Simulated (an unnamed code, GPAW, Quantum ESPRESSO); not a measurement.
# Bands by layer and vacuum level of monolayer H-WS2, part 2 of 3

Wanted: the bands by layer, the work function or ionisation potential, and valence spectra of monolayer H-WS2. Spin–orbit coupling is left out of the bands unless a step names it.

What experiments report for this system:
- Band energy, valence band top at K above that at Gamma, twist angle 43 deg: 0.34 eV (nano-ARPES; CVD monolayer flake 2 transferred onto epitaxial graphene; 70 K; Strained flake on graphene; this energy difference is strain sensitive and was used to determine the strain from DFT). “Strain and Spin-Orbit Coupling Engineering in Twisted WS2/Graphene Heterobilayer”, 2021, pmc:8625993.
- Band energy, lowest conduction band at K against Fermi level, parabolic extrapolation from 97% of Gamma-K: 0.69 eV (inverse photoemission; single-orientation single layer on Au(111), about 45% coverage; 300 K; Extrapolated to K assuming a parabolic band from 0.71 eV measured nearby; Fermi level reference set by Au(111) substrate). “Spin structure of K valleys in single-layer WS2 on Au(111)”, 2018, arxiv:1807.11235.
- Band energy, top valence band at Gamma, binding energy below Fermi level: 1.91 eV (nanoARPES, EDC fit; single-layer region of CVD island on bilayer graphene/SiC; 300 K; Additional peak between bilayer WS2 bands, attributed to a single-layer region; energy relative to Fermi level depends on substrate and doping). “Nanoscale patterning of quasiparticle band alignment”, 2019, arxiv:1903.05345.

unnamed code, Quantum ESPRESSO 7.5 and GPAW 26.7.0; DFT, LDA, plane-wave PAW, default files, scalar-relativistic (the session's first sound run).

So far, gap on the k-mesh (eV): step 2 (the crystal that the slab is cut from) 1.27; step 3 (relaxing the atoms) 1.99.

## Step 4: Layer-resolved bands, DOS and potential (continued)

Sums over each group's atoms; a table of it gives point samples, which can step over narrow peaks. Table of DOS of the group by E, zero at the valence-band maximum; values in states/eV:

| E (eV) | layer 2: W 5d | layer 1: S 3p | layer 3: S 3p | layer 1: S 3s | layer 3: S 3s | layer 2: W 6s |
| --- | --- | --- | --- | --- | --- | --- |
| -16 | 0 | 0 | 0 | 0 | 0 | 0 |
| -15 | 6.2e-4 | 0.00383 | 0.00383 | 0.0725 | 0.0725 | 0.109 |
| -14 | 0.00958 | 0.0127 | 0.0127 | 0.131 | 0.131 | 0.120 |
| -13 | 0.194 | 0.0471 | 0.0471 | 0.860 | 0.860 | 0.105 |
| -12 | 0.0334 | 0.00142 | 0.00142 | 0.0683 | 0.0683 | 5.4e-4 |
| -11 | 0 | 0 | 0 | 0 | 0 | 0 |
| -10 | 0 | 0 | 0 | 0 | 0 | 0 |
| -9 | 0 | 0 | 0 | 0 | 0 | 0 |
| -8 | 0 | 0 | 0 | 0 | 0 | 0 |
| -7 | 0.00623 | 0.0118 | 0.0118 | 0.00103 | 0.00103 | 0.00402 |
| -6 | 0.811 | 0.735 | 0.735 | 0.0337 | 0.0337 | 0.150 |
| -5 | 0.250 | 0.309 | 0.309 | 0.0154 | 0.0154 | 4.0e-4 |
| -4 | 0.286 | 0.269 | 0.269 | 0.0263 | 0.0263 | 0.0210 |
| -3 | 0.459 | 0.328 | 0.328 | 0.00781 | 0.00781 | 0.00750 |
| -2 | 0.887 | 1.36 | 1.36 | 0.0630 | 0.0630 | 0.0217 |
| -1 | 1.19 | 0.526 | 0.526 | 0.0201 | 0.0201 | 0.0265 |
| 0 | 0.160 | 0.0286 | 0.0286 | 5.1e-4 | 5.1e-4 | 0.00178 |
| 1 | 0 | 0 | 0 | 0 | 0 | 0 |
| 2 | 0.459 | 0.178 | 0.178 | 0.00585 | 0.00585 | 0.0155 |
| 3 | 2.48 | 0.668 | 0.668 | 0.0505 | 0.0505 | 0.0356 |
| 4 | 0.998 | 0.300 | 0.300 | 0.0460 | 0.0460 | 0.0191 |
| 5 | 0.904 | 0.414 | 0.414 | 0.0546 | 0.0546 | 0.00564 |
| 6 | 0.117 | 0.0446 | 0.0446 | 0.0191 | 0.0191 | 0.159 |

This run's widths, added to any smearing of the DOS itself: Gaussian 0.35 eV, Lorentzian 0.05 eV. Intensity against binding energy, zero at the valence-band maximum; values in % of the maximum within 13 eV:

| binding energy (eV) | 21.2 eV | 40.8 eV | 1486.7 eV | 5414.7 eV |
| --- | --- | --- | --- | --- |
| -1 | 0.449 | 0.433 | 0.272 | 0.242 |
| 0 | 16.0 | 16.3 | 9.43 | 8.98 |
| 1 | 87.8 | 85.2 | 51.9 | 47.0 |
| 2 | 86.7 | 73.8 | 52.1 | 40.8 |
| 3 | 50.1 | 46.6 | 29.4 | 25.3 |
| 4 | 41.9 | 38.1 | 26.3 | 22.3 |
| 5 | 27.6 | 24.3 | 17.1 | 13.9 |
| 6 | 69.4 | 63.7 | 42.5 | 37.2 |
| 7 | 3.19 | 2.79 | 2.12 | 1.83 |
| 8 | 0.280 | 0.276 | 0.210 | 0.186 |
| 9 | 0.146 | 0.170 | 0.149 | 0.136 |
| 10 | 0.0935 | 0.157 | 0.168 | 0.161 |
| 11 | 0.0662 | 0.259 | 0.339 | 0.335 |
| 12 | - | 8.74 | 12.0 | 11.9 |
| 13 | - | 31.7 | 56.0 | 56.5 |
| 14 | - | 4.04 | 9.77 | 10.9 |
| 15 | - | 1.45 | 4.32 | 5.18 |
| 16 | - | 0.0782 | 0.126 | 0.131 |

Maxima picked by a test of local sharpness, so broad peaks and shoulders can be missing; peaks within 0.45 eV of a curve's cut are left out. Valence peaks, by row:

| photon energy (eV) | binding energy (eV) | height (% of the maximum within 13 eV) | main shell | its share (%) |
| --- | --- | --- | --- | --- |
| 21.2 | 5.817 | 79.09 | W 5d | 74.71 |
| 21.2 | 4.467 | 93.73 | W 5d | 71.35 |
| 21.2 | 3.567 | 98.55 | W 5d | 70.25 |
| 21.2 | 2.717 | 62.26 | W 5d | 74.37 |
| 21.2 | 2.067 | 90.28 | W 5d | 63.84 |
| 21.2 | 0.8172 | 100 | W 5d | 87.94 |
| 40.8 | 12.52 | 70.24 | W 5d | 62.61 |
| 40.8 | 5.817 | 73 | W 5d | 86.7 |
| 40.8 | 4.467 | 86.68 | W 5d | 82.63 |
| 40.8 | 3.567 | 88.13 | W 5d | 84.14 |
| 40.8 | 2.717 | 57.06 | W 5d | 86.91 |
| 40.8 | 2.117 | 77.76 | W 5d | 80.17 |
| 40.8 | 0.8172 | 100 | W 5d | 94.18 |
| 1487 | 14.12 | 10.31 | S 3s | 83.47 |
| 1487 | 12.52 | 100 | S 3s | 74.72 |
| 1487 | 5.817 | 47.93 | W 5d | 72.58 |
| 1487 | 4.467 | 62.97 | W 5d | 62.52 |
| 1487 | 3.567 | 58.53 | W 5d | 69.64 |
| 1487 | 2.717 | 36.56 | W 5d | 74.57 |
| 1487 | 2.067 | 54.37 | W 5d | 62.41 |
| 1487 | 0.8172 | 59.38 | W 5d | 87.19 |
| 5415 | 14.17 | 11.61 | S 3s | 74.07 |
| 5415 | 12.52 | 100 | S 3s | 74.65 |
| 5415 | 5.817 | 41.81 | W 5d | 82.84 |
| 5415 | 4.467 | 54.97 | W 5d | 71.3 |
| 5415 | 3.567 | 48.21 | W 5d | 84.17 |
| 5415 | 2.717 | 31.06 | W 5d | 87.37 |
| 5415 | 2.117 | 43.1 | W 5d | 79.15 |
| 5415 | 0.8172 | 55.31 | W 5d | 93.18 |

From the valence-band maximum. Table of planar mean, electrostatic potential by z:

| z (Å) | planar mean, electrostatic potential (eV) |
| --- | --- |
| 0.0 | 5.92 |
| 0.5 | 5.92 |
| 1.0 | 5.92 |
| 1.5 | 5.92 |
| 2.0 | 5.92 |
| 2.5 | 5.92 |
| 3.0 | 5.92 |
| 3.5 | 5.92 |
| 4.0 | 5.92 |
| 4.5 | 5.91 |
| 5.0 | 5.89 |
| 5.5 | 5.82 |
| 6.0 | 5.42 |
| 6.5 | 3.54 |
| 7.0 | -4.01 |
| 7.5 | -8.48 |
| 8.0 | -7.54 |
| 8.5 | -11.1 |
| 9.0 | -18.3 |
| 9.5 | -13.6 |
| 10.0 | -6.99 |
| 10.5 | -8.63 |
| 11.0 | -6.05 |
| 11.5 | 2.29 |
| 12.0 | 5.18 |
| 12.5 | 5.76 |
| 13.0 | 5.88 |
| 13.5 | 5.91 |
| 14.0 | 5.91 |
| 14.5 | 5.92 |
| 15.0 | 5.92 |
| 15.5 | 5.92 |
| 16.0 | 5.92 |
| 16.5 | 5.92 |
| 17.0 | 5.92 |
| 17.5 | 5.92 |

The intensity has structure finer than the step of the table below, so its rows give means over 1 eV, whole bins alone (the curve runs from -16.8 to 1.41 eV). Peaks (eV: height): S K-beta -2.0: 99.9; S K-beta, E along x -3.5: 90.3; S K-beta, E along y -3.5: 90.3; S K-beta, E along z -4.3: 101, -1.9: 132; S L2,3 -12.7: 99.5.

Shapes are the site's partial DOS without matrix elements, which overweights lines from ligand s bands. The intensity by emission energy less the core level's binding energy, zero at the valence-band maximum; means over each step; values in % of the unpolarised maximum:

| emission energy less the core level's binding energy (eV) | S K-beta | S K-beta, E along x | S K-beta, E along y | S K-beta, E along z | S L2,3 | W L-beta5 |
| --- | --- | --- | --- | --- | --- | --- |
| -16 | 0.503 | 0.465 | 0.465 | 0.578 | 0.381 | 10.8 |
| -15 | 1.12 | 0.958 | 0.958 | 1.46 | 6.41 | 14.3 |
| -14 | 2.44 | 2.28 | 2.28 | 2.75 | 19.3 | 18.9 |
| -13 | 4.12 | 3.94 | 3.94 | 4.49 | 75.5 | 23.1 |
| -12 | 2.56 | 2.25 | 2.25 | 3.16 | 42.3 | 25.1 |
| -11 | 1.34 | 1.30 | 1.30 | 1.40 | 0.961 | 25.3 |
| -10 | 1.59 | 1.62 | 1.62 | 1.52 | 0.187 | 26.9 |
| -9 | 2.44 | 2.55 | 2.55 | 2.21 | 0.103 | 31.8 |
| -8 | 5.12 | 5.59 | 5.59 | 4.19 | 0.0906 | 41.3 |
| -7 | 21.8 | 24.9 | 24.9 | 15.6 | 1.11 | 55.5 |
| -6 | 58.3 | 65.9 | 65.9 | 42.9 | 3.19 | 71.8 |
| -5 | 67.8 | 67.8 | 67.8 | 67.9 | 5.40 | 86.1 |
| -4 | 83.8 | 79.6 | 79.6 | 92.3 | 6.48 | 95.8 |
| -3 | 82.1 | 83.3 | 83.3 | 79.6 | 2.12 | 99.7 |
| -2 | 95.5 | 81.4 | 81.4 | 124 | 3.48 | 97.1 |
| -1 | 65.1 | 55.7 | 55.7 | 83.9 | 1.67 | 87.4 |
| 0 | 21.2 | 18.4 | 18.4 | 26.7 | 0.429 | 70.6 |

Window up to 6.2 eV. Shell moments, by row:

| element | shell | occupied states an atom | centre of occupied part (eV) | rms width of occupied part (eV) | centre up to the window's top (eV) | rms width up to the window's top (eV) |
| --- | --- | --- | --- | --- | --- | --- |
| S | 3s | 1.756 | -11.66 | 3.223 | -10.52 | 5.153 |
| S | 3p | 4.252 | -3.548 | 2.125 | -1.778 | 3.634 |
| W | 6s | 0.6054 | -9.645 | 4.729 | -4.702 | 7.961 |
| W | 6p* | 0.3462 | -4.154 | 3.524 | 2.914 | 4.236 |
| W | 5d | 5.027 | -3.953 | 3.332 | -0.467 | 4.482 |

Shapes are the site's partial DOS without matrix elements, which overweights lines from ligand s bands. Emission peaks, by row:

| line | energy (eV) | height (%) |
| --- | --- | --- |
| S K-beta | -5.667 | 65.09 |
| S K-beta | -3.617 | 86.81 |
| S K-beta | -1.967 | 100 |
| S K-beta, E along x | -5.717 | 73.56 |
| S K-beta, E along x | -3.517 | 90.27 |
| S K-beta, E along x | -2.017 | 84.05 |
| S K-beta, E along y | -5.717 | 73.56 |
| S K-beta, E along y | -3.517 | 90.27 |
| S K-beta, E along y | -2.017 | 84.05 |
| S K-beta, E along z | -4.317 | 101 |
| S K-beta, E along z | -1.917 | 132.4 |
| S L2,3 | -12.67 | 100 |
| S L2,3 | -4.467 | 9.619 |
| W L-beta5 | -2.917 | 100 |

The spectra weight each projected shell by its atomic cross section (Dirac–Hartree–Slater) and angular factor, for unpolarised light with the analyser at 54.7° from the beam. Broadening, on top of any smearing of the DOS itself: a Gaussian of 0.35 eV and a Lorentzian of 0.05 eV plus 0 times the binding energy (full widths), Fermi edge at 77 K. Each atom is damped by exp[−depth/(λ cos θ)], θ = 0° from the normal, λ from the universal curve. Curves are cut 10 eV under the photon energy, above any shell that the free atom's threshold puts out of reach, or at the lower edge of the window: 11.2 eV at 21.2 eV, 16.8 eV at 40.8 eV, 16.8 eV at 1486.7 eV and 16.8 eV at 5414.7 eV. A star in tables and legends marks shells that hold the states left over by the projection (1.3 % of the filled ones), a stand-in for orbitals that the files don't project on. Dipole terms alone, which is rough above 3 keV; no background, satellites or final-state effects.

How the area divides among the shells (%):

| shell | 21.2 eV | 40.8 eV | 1486.7 eV | 5414.7 eV |
| --- | --- | --- | --- | --- |
| S 3s | 0.0 | 7.2 | 26.4 | 29.2 |
| S 3p | 26.6 | 11.4 | 16.6 | 5.7 |
| W 6s | 0.0 | 0.1 | 1.1 | 3.0 |
| W 5d | 73.2 | 81.2 | 55.7 | 61.4 |

Cross sections used, in Mb an electron:

| shell | 21.2 eV | 40.8 eV | 1486.7 eV | 5414.7 eV |
| --- | --- | --- | --- | --- |
| S 3s | - | 0.21 | 9.8e-4 | 4.3e-5 |
| S 3p | 1.1 | 0.14 | 2.5e-4 | 3.5e-6 |
| W 6s | 0.033 | 0.013 | 2.4e-4 | 2.6e-5 |
| W 5d | 5.5 | 1.7 | 0.0015 | 6.4e-5 |

Regions along c: top from 10.2 to 14.6 Å, middle from 8.5 to 9.7 Å.

States with weight above 0.08 nearest the zero at K of the zone, within the window kept, -6.8 to 5.0 eV (levels that the program groups as degenerate share a row):

| E (eV) | weight, total | weight, top | weight, middle |
| --- | --- | --- | --- |
| -6.10 | 1.00 | 0.24 | 0.18 |
| -5.59 | 1.00 | 0.31 | 0.07 |
| -4.69 | 1.00 | 0.28 | 0.20 |
| -3.88 | 1.00 | 0.26 | 0.34 |
| -3.37 | 1.00 | 0.40 | 0.04 |
| -2.44 | 1.00 | 0.30 | 0.17 |
| 0.00 | 1.00 | 0.11 | 0.66 |
| 2.11 | 1.00 | 0.04 | 0.63 |
| 3.24 | 1.00 | 0.27 | 0.31 |
| 4.29 | 1.00 | 0.14 | 0.57 |

States with weight above 0.08 nearest the zero at Γ of the zone, within the window kept, -6.8 to 5.0 eV (levels that the program groups as degenerate share a row):

| E (eV) | weight, total | weight, top | weight, middle |
| --- | --- | --- | --- |
| -6.65 | 1.00 | 0.23 | 0.41 |
| -2.84 | 2.00 | 0.23 | 1.09 |
| -2.30 | 1.00 | 0.32 | 0.08 |
| -1.50 | 2.00 | 0.39 | 0.54 |
| -0.26 | 1.00 | 0.22 | 0.28 |
| 3.12 | 2.00 | 0.51 | 0.50 |
| 3.30 | 2.00 | 0.62 | 0.60 |

States with weight above 0.08 nearest the zero at M of the zone, within the window kept, -6.8 to 5.0 eV (levels that the program groups as degenerate share a row):

| E (eV) | weight, total | weight, top | weight, middle |
| --- | --- | --- | --- |
| -5.42 | 1.00 | 0.34 | 0.09 |
| -4.59 | 1.00 | 0.23 | 0.38 |
| -3.46 | 1.00 | 0.21 | 0.23 |
| -2.23 | 1.00 | 0.33 | 0.14 |
| -1.06 | 1.00 | 0.34 | 0.10 |
| -0.95 | 1.00 | 0.18 | 0.40 |
| 3.20 | 1.00 | 0.03 | 0.83 |
| 3.54 | 1.00 | 0.14 | 0.48 |
| 4.11 | 1.00 | 0.22 | 0.25 |
| 5.00 | 1.00 | 0.26 | 0.32 |

The largest force component on a free atom is 0.103 eV/Å. The relaxation held a dispersion term that this run leaves out, so the two needn't agree; the term doesn't enter the levels.

## Step 5: The same cell in Quantum ESPRESSO

This step: DFT, LDA, plane waves, ultrasoft GBRV pseudopotentials, scalar-relativistic (Quantum ESPRESSO 7.5).

The main run's cell is run in Quantum ESPRESSO, with other potentials, to see which digits hang on the program.

scf.in reads:

```
&control
  calculation = 'scf'
  prefix = 'pes'
  outdir = './tmp'
  pseudo_dir = './pp'
  tprnfor = .true.
/
&system
  ibrav = 0
  nat = 3
  ntyp = 2
  ecutwfc = 40.0
  ecutrho = 200.0
  occupations = 'smearing'
  nbnd = 21
  smearing = 'fd'
  degauss = 0.00147
/
&electrons
  conv_thr = 1.8e-08
  mixing_beta = 0.3
  electron_maxstep = 120
  mixing_mode = 'local-TF'
/
ATOMIC_SPECIES
S 32.0600 s_lda_v1.4.uspp.F.UPF
W 183.8400 w_lda_v1.2.uspp.F.UPF
CELL_PARAMETERS angstrom
 3.098393414 0.000000000 -0.000000000
 -1.549196707 2.683287408 -0.000000000
 -0.000000000 -0.000000000 18.127251887
ATOMIC_POSITIONS crystal
S 0.666666667 0.333333333 0.586449276
W 0.333333333 0.666666667 0.500067896
S 0.666666667 0.333333333 0.413684472
K_POINTS automatic
12 12 1 0 0 0
```

Started as:

```
$ OMP_NUM_THREADS=1 mpirun -n 4 pw.x -nk 4 -in scf.in > scf.out
```

Numbers from this step:

| Property | Result |
| --- | --- |
| free energy | -2824.6084 eV |
| Fermi energy | 0.9665 eV |
| gap on the k-mesh | 1.987 eV |

## Step 6: Quantum ESPRESSO: planar potential

pp.x writes the bare plus Hartree potential and average.x takes its planar mean, whose flat part in the vacuum is the vacuum level.

pp.in reads:

```
&inputpp
  prefix = 'pes'
  outdir = './tmp'
  filplot = 'v.dat'
  plot_num = 11
/
```

average.in reads:

```
1
v.dat
1.0
400
3
3.779
```

Started as:

```
$ OMP_NUM_THREADS=1 pp.x -in pp.in > pp.out
$ OMP_NUM_THREADS=1 average.x < average.in > average.out
```

Numbers from this step:

```yaml
ionisation_potential_upper_face: 5.914 eV
upper_vacuum_level_less_the_lowest_empty_level_kohn_sham_affinity: 3.927 eV
ionisation_potential_lower_face: 5.914 eV
```

From the valence-band maximum. The planar mean, electrostatic potential by z:

| z (Å) | planar mean, electrostatic potential (eV) |
| --- | --- |
| 0.0 | 5.91 |
| 0.5 | 5.91 |
| 1.0 | 5.91 |
| 1.5 | 5.91 |
| 2.0 | 5.91 |
| 2.5 | 5.91 |
| 3.0 | 5.91 |
| 3.5 | 5.91 |
| 4.0 | 5.91 |
| 4.5 | 5.91 |
| 5.0 | 5.89 |
| 5.5 | 5.81 |
| 6.0 | 5.43 |
| 6.5 | 3.57 |
| 7.0 | -4.72 |
| 7.5 | -14.6 |
| 8.0 | -8.15 |
| 8.5 | -8.64 |
| 9.0 | -12.6 |
| 9.5 | -10.1 |
| 10.0 | -6.71 |
| 10.5 | -14.1 |
| 11.0 | -8.36 |
| 11.5 | 2.41 |
| 12.0 | 5.19 |
| 12.5 | 5.76 |
| 13.0 | 5.88 |
| 13.5 | 5.91 |
| 14.0 | 5.91 |
| 14.5 | 5.91 |
| 15.0 | 5.91 |
| 15.5 | 5.91 |
| 16.0 | 5.91 |
| 16.5 | 5.91 |
| 17.0 | 5.91 |
| 17.5 | 5.91 |
| 18.0 | 5.91 |

## Step 7: Projected DOS and spectra

projwfc.x splits the states by atom and shell, which the spectra need, since each shell has its own cross section.

projwfc.in reads:

```
&projwfc
  prefix = 'pes'
  outdir = './tmp'
  filpdos = 'pes'
  ngauss = 0
  degauss = 0.00882
  DeltaE = 0.05
  Emin = -29.03
  Emax = 12.97
/
```

Started as:

```
$ OMP_NUM_THREADS=1 mpirun -n 4 projwfc.x -in projwfc.in > projwfc.out
```

This step gave:

```yaml
gap_from_the_dos_mesh: 1.987 eV
share_of_occupied_states_in_no_projected_shell: 0.0081 of the occupied states in the window
```

This run's widths, added to any smearing of the DOS itself: Gaussian 0.1 eV, Lorentzian 0.2 eV plus 0.03 an eV of depth. Intensity against binding energy, zero at the valence-band maximum; values in % of the maximum within 13 eV:

| binding energy (eV) | 21.2 eV | 40.8 eV | 1486.7 eV | 5414.7 eV | 5950 eV |
| --- | --- | --- | --- | --- | --- |
| -1 | 2.28 | 2.20 | 2.23 | 1.95 | 1.91 |
| 0 | 19.2 | 19.5 | 18.2 | 16.6 | 16.3 |
| 1 | 89.9 | 87.5 | 84.4 | 74.7 | 72.9 |
| 2 | 88.8 | 75.2 | 83.4 | 65.0 | 63.4 |
| 3 | 57.3 | 53.0 | 53.6 | 45.4 | 44.2 |
| 4 | 53.3 | 48.6 | 52.8 | 44.6 | 43.6 |
| 5 | 39.0 | 35.0 | 38.7 | 32.3 | 31.6 |
| 6 | 62.9 | 57.4 | 61.0 | 52.7 | 51.7 |
| 7 | 9.02 | 8.14 | 9.38 | 8.18 | 8.06 |
| 8 | 2.08 | 2.14 | 2.69 | 2.40 | 2.37 |
| 9 | 1.06 | 1.40 | 2.09 | 1.95 | 1.93 |
| 10 | 0.666 | 1.45 | 2.63 | 2.56 | 2.55 |
| 11 | 0.465 | 2.66 | 5.61 | 5.57 | 5.57 |
| 12 | - | 16.8 | 36.8 | 36.6 | 36.6 |
| 13 | - | 27.4 | 68.4 | 69.6 | 69.9 |
| 14 | - | 6.62 | 19.4 | 20.8 | 21.1 |
| 15 | - | 2.66 | 8.74 | 9.74 | 9.90 |
| 16 | - | 0.842 | 2.18 | 2.29 | 2.31 |

Maxima picked by a test of local sharpness, so broad peaks and shoulders can be missing; peaks within 0.45 eV of a curve's cut are left out. Valence peaks, by row:

| photon energy (eV) | binding energy (eV) | height (% of the maximum within 13 eV) | main shell | its share (%) |
| --- | --- | --- | --- | --- |
| 21.2 | 5.824 | 69.89 | W 5d | 71.83 |
| 21.2 | 4.424 | 85.95 | W 5d | 69.63 |
| 21.2 | 3.574 | 95.32 | W 5d | 69.81 |
| 21.2 | 2.724 | 68.39 | W 5d | 71.96 |
| 21.2 | 2.124 | 92.35 | W 5d | 63.37 |
| 21.2 | 0.8238 | 100 | W 5d | 85.52 |
| 40.8 | 12.52 | 44.62 | W 5d | 58.16 |
| 40.8 | 5.824 | 64.02 | W 5d | 85.75 |
| 40.8 | 4.424 | 79.46 | W 5d | 82.34 |
| 40.8 | 3.574 | 85.8 | W 5d | 84.76 |
| 40.8 | 2.724 | 62.42 | W 5d | 86.17 |
| 40.8 | 2.124 | 79.51 | W 5d | 80.43 |
| 40.8 | 0.8238 | 100 | W 5d | 93.44 |
| 1487 | 12.52 | 100 | S 3s | 75.04 |
| 1487 | 5.824 | 67.22 | W 5d | 71.06 |
| 1487 | 4.474 | 91.01 | W 5d | 62.43 |
| 1487 | 3.574 | 89.39 | W 5d | 70.78 |
| 1487 | 2.724 | 63.9 | W 5d | 73.24 |
| 1487 | 2.124 | 87.08 | W 5d | 63.9 |
| 1487 | 0.8238 | 94.41 | W 5d | 86.11 |
| 5415 | 12.57 | 100 | S 3s | 73.85 |
| 5415 | 5.824 | 57.76 | W 5d | 80.7 |
| 5415 | 4.474 | 78.45 | W 5d | 70.68 |
| 5415 | 3.574 | 74.05 | W 5d | 83.39 |
| 5415 | 2.724 | 53.65 | W 5d | 85.12 |
| 5415 | 2.124 | 68.71 | W 5d | 79.02 |
| 5415 | 0.8238 | 85.54 | W 5d | 92.74 |
| 5950 | 12.57 | 100 | S 3s | 74.11 |
| 5950 | 5.824 | 56.58 | W 5d | 80.45 |
| 5950 | 4.474 | 77.05 | W 5d | 70.28 |
| 5950 | 3.574 | 72.23 | W 5d | 83.49 |
| 5950 | 2.724 | 52.35 | W 5d | 85.2 |
| 5950 | 2.124 | 66.93 | W 5d | 79.22 |
| 5950 | 0.8238 | 83.51 | W 5d | 92.78 |

Spectra as before, but with a recipe of its own (widths, and in some runs the light), which changes peak heights and what is resolved: Gaussian 0.1 eV, Lorentzian 0.2 eV plus 0.03 times the binding energy, unpolarised light, analyser at 60°, emission 45° from the normal, Fermi edge at 300 K; some photon energies differ too.

(Continued in part 3 of 3.)

[Logs are printed without paths, hosts, clocks, repeated set-up lines and the standing remarks that a program may print on its own settings, such as how far it seeks lower states.]

[Hosts, paths, dates, database ids (printed as entryN), source tags and the programs' standing remarks are cut or masked in the printed files.]

[Maps of the electrostatic potential energy from the unnamed code leave out the sawtooth potential of an applied field or a dipole correction, so their vacuum need not be flat; work functions include it.]
